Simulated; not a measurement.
# A failed many-body run on LiMgN (Pnma)

A first try at the G0W0 gap of LiMgN (Pnma), what the program said, and an input that works.

Calculated with an electronic-structure code; G0W0 on LDA, plane waves, PAW.

## 1. The starting structure

The structure is orthorhombic, space group Pnma (No. 62). Conventional cell: a = 7.159 Å, b = 3.507 Å, c = 5.014 Å, α = 90.00°, β = 90.00°, γ = 90.00°. Nearest to Li lie 4 N at 2.14 to 2.42 Å and 2 Li at 2.24 Å. Mg has 4 N at 2.09 to 2.17 Å nearest. Nearest to N lie 4 Mg at 2.09 to 2.17 Å and 4 Li at 2.14 to 2.42 Å. Farther neighbours and most contacts between anions are not listed.

Structure file:

```
Li Mg N
1.0
     7.15860    0.00000    0.00000
     0.00000    3.50691    0.00000
     0.00000    0.00000    5.01424
Li Mg N
4 4 4
Direct
  0.09480 0.25000 0.52810
  0.40520 0.75000 0.02810
  0.59480 0.25000 0.97190
  0.90520 0.75000 0.47190
  0.14420 0.25000 0.02030
  0.35580 0.75000 0.52030
  0.64420 0.25000 0.47970
  0.85580 0.75000 0.97970
  0.37920 0.25000 0.26900
  0.12080 0.75000 0.76900
  0.87920 0.25000 0.23100
  0.62080 0.75000 0.73100
```

The cell and positions come from the Crystallography Open Database and are kept as given unless a step says otherwise. The default PAW set here is soft_2. Its files were made with PBE.

## 2. First try

Contents of input.yaml:

```yaml
crystal:
  lattice:
    - [7.1586, 0.0, 0.0]
    - [0.0, 3.50691, 0.0]
    - [0.0, 0.0, 5.01424]
  atoms:
    - { symbol: Li, position: [0.0948, 0.25, 0.5281] }
    - { symbol: Li, position: [0.4052, 0.75, 0.0281] }
    - { symbol: Li, position: [0.5948, 0.25, 0.9719] }
    - { symbol: Li, position: [0.9052, 0.75, 0.4719] }
    - { symbol: Mg, position: [0.1442, 0.25, 0.0203] }
    - { symbol: Mg, position: [0.3558, 0.75, 0.5203] }
    - { symbol: Mg, position: [0.6442, 0.25, 0.4797] }
    - { symbol: Mg, position: [0.8558, 0.75, 0.9797] }
    - { symbol: "N", position: [0.3792, 0.25, 0.269] }
    - { symbol: "N", position: [0.1208, 0.75, 0.769] }
    - { symbol: "N", position: [0.8792, 0.25, 0.231] }
    - { symbol: "N", position: [0.6208, 0.75, 0.731] }
kpoints:
  mp_grid: { grid: [2, 4, 2] }
hamiltonian:
  xc: lda
scf:
  occupations: { method: fixed }
gw:
  n_empty_bands: 132
  ecut_chi: 60
  qp_bands: [v4, c4]
  qp_kpoints: [[0.137, 0.291, 0]]
  screening: { model: contour_deformation }
```

On the command line:

```bash
> dft run input.yaml --threads 3 --pin off --max-ram 92160MiB --backend cpu --events-out ev --progress --plain --runs-dir out
```

Numbers of over 12 decimals in the logs are rounded to 6 here.

The program printed:

```text
Error: invalid value for `gw.qp_kpoints`: the listed point [0.137, 0.291, 0.0] is no point of the k-mesh [2, 4, 2] (kpoints.mp_grid); the nearest is [0.0, 0.25, 0.0]
```

Elapsed: 0.15 s, on 3 threads of AMD EPYC 7R13 (Zen 3), shared host; peak memory 0.1 GiB.

**Diagnosis.**

The input was rejected at the start.

The program's message: “Error: invalid value for `gw.qp_kpoints`: the listed point [0.137, 0.291, 0.0] is no point of the k-mesh [2, 4, 2] (kpoints.mp_grid); the nearest is [0.0, 0.25, 0.0]”

The fault: point off the mesh. Quasiparticle levels are computed on points of the mesh alone.

## 3. A better input

G0W0 replaces the xc potential by the self-energy, built once from these orbitals. Only a window of levels is corrected, while the sums run over the empty bands that the input names.

Edit input.yaml of step 2 so:

```diff
@@ -25,6 +25,6 @@
 gw:
-  n_empty_bands: 132
-  ecut_chi: 60
+  n_empty_bands: 320
+  ecut_chi: 108
   qp_bands: [v4, c4]
-  qp_kpoints: [[0.137, 0.291, 0]]
+  qp_kpoints: band_edges
   screening: { model: contour_deformation }
```

On the command line:

```bash
> dft run input.yaml --threads 3 --pin off --max-ram 92160MiB --backend cuda --events-out ev --progress --plain --runs-dir out --devices 1 --max-vram 13GiB
```

The program printed:

```text
GPUs: using 1 of 1 available (devices: 1).
[...]
device memory: the entry about to start is reckoned to put 1.9 GiB on a device that reports 50.2 GiB free (of which the cap on the GPU budget leaves the run 13.0 GiB)
GPU FFT provider: cuFFT
GPU libraries: cuBLAS 13.8.2, cuFFT 12.4.0, cuSOLVER 12.3.4
Crystal: 12 atoms, lattice volume = 125.880 Å³
Basis set: ecut = 420 eV, 2469 PW (Γ)
Bands: 48, of which v1, the nominal top of the filled ones, is band 36 counted from 1 (35 counted from 0)
Symmetry: 8 space group operations
[...]
k-points: 12 of 16
[...]
GPU buffer pool allocated for 41472 grid points (all kernels)
GPU transforms: local potential and band sums: pruned to the plane-wave sphere, on 48×24×36
[...]
SCF iter   1: F=—  HF=-9917.786459 eV  |F-HF|=—  |Δ(HF+E_count)|=         —  Δρ=1.07e-2  dr2=1.24e-1  ethr=1.77e-3  ⟨swp⟩=4.8  Hψ=2061  notcnv=0  defer=107
[...]
0    33      5.3812   -20.1839     3.2317   -16.4601  0.7314     4.8838     4.8891  root
     0    34      5.6468   -20.1891     3.0413   -16.7172  0.7334     5.2126     5.2163  root
     0    35      5.6511   -20.2854     3.1686   -16.6574  0.7331     5.1873     5.1916  root
     0    36      5.7289   -20.3210     3.1291   -16.7476  0.7336     5.2806     5.2846  root
     0    37      8.0699    -5.0052    -3.7270    -9.2490  0.7953     8.5909     8.5867  root
     0    38      8.0966    -8.4192    -3.5901   -12.6170  0.7806     8.7100     8.7042  root
     0    39     11.1721    -8.1076    -4.4779   -13.4479  0.7399    12.0544    12.0345  root
     0    40     11.3614    -6.5985    -4.4974   -11.8538  0.7479    12.1332    12.1194  root
[...]
11    37     11.0327    -6.3549    -4.3040   -11.3918  0.7613    11.7792    11.7656  root
    11    38     11.0327    -6.3549    -4.3040   -11.3918  0.7613    11.7792    11.7656  root
    11    39     11.0327    -6.3549    -4.3040   -11.3918  0.7613    11.7792    11.7656  root
    11    40     11.0327    -6.3549    -4.3040   -11.3918  0.7613    11.7792    11.7656  root
[key lines of the parts left out:]
SCF converged after 7 iterations
Free energy (F): -9917.719906 eV
Fermi energy:    5.728857 eV
```

Elapsed: 14 s, on 1 × NVIDIA H100 80GB HBM3 (shared by 6 runs) with 3 threads; peak memory 1.4 GiB.

Numbers from this step:

- bands summed: 356
- RPA ε∞ on this mesh (eigenvalues): 5.173, 5.306, 5.670
- plane waves in the screening matrix: 313
- q-points in the mesh: 16
- G0W0 gap on the mesh: 3.302 eV
- k of the valence top: 0, 0, 0
- k of the conduction bottom: 0, 0, 0
- starting gap on the mesh: 2.341 eV
- Z at the valence top: 0.7336
- Z at the conduction bottom: 0.7953
- least direct G0W0 gap on the computed points: 3.302 eV

The gap on the mesh goes from 2.34 eV to 3.30 eV, a correction of +0.96 eV. Between the two edge states, bare exchange in place of the xc potential would open the gap by 7.82 eV, and correlation takes back 6.86 eV.

## 4. Results

- first try: refused after 0.15 s
- better run: G0W0 gap on the mesh 3.30 eV (2×4×2 mesh, 320 empty bands, screening to 108 eV)

The second run differs in: empty bands, screening cutoff (eV) and points asked. Bands and cutoff are finite, so the gap is not at the basis limit. The miss can reach some tenths of an eV and take either sign; the mesh is an error of its own. The 2×4×2 mesh is coarse for this cell (its supercell is 10 Å along the shortest edge). The RPA ε∞ on it, from the LDA start, is 5.17, 5.31 and 5.67; such meshes misread the long-range screening, most where the gap is narrow.

[Paths, hosts, dates, memory and timing lines, banners, echoed tables and standing remarks are left out of the program output.]

[Logs are printed without paths, hosts, clocks, repeated set-up lines and the standing remarks that a program may print on its own settings, such as how far it seeks lower states.]

[Runs of the session that timed out or met a known fault of the program may be left out.]

[Cells called generated may have been cut or substituted from an entry of the Crystallography Open Database or the Materials Project.]

[Hosts, paths, dates, database ids (printed as entryN), source tags and the programs' standing remarks are cut or masked in the printed files.]
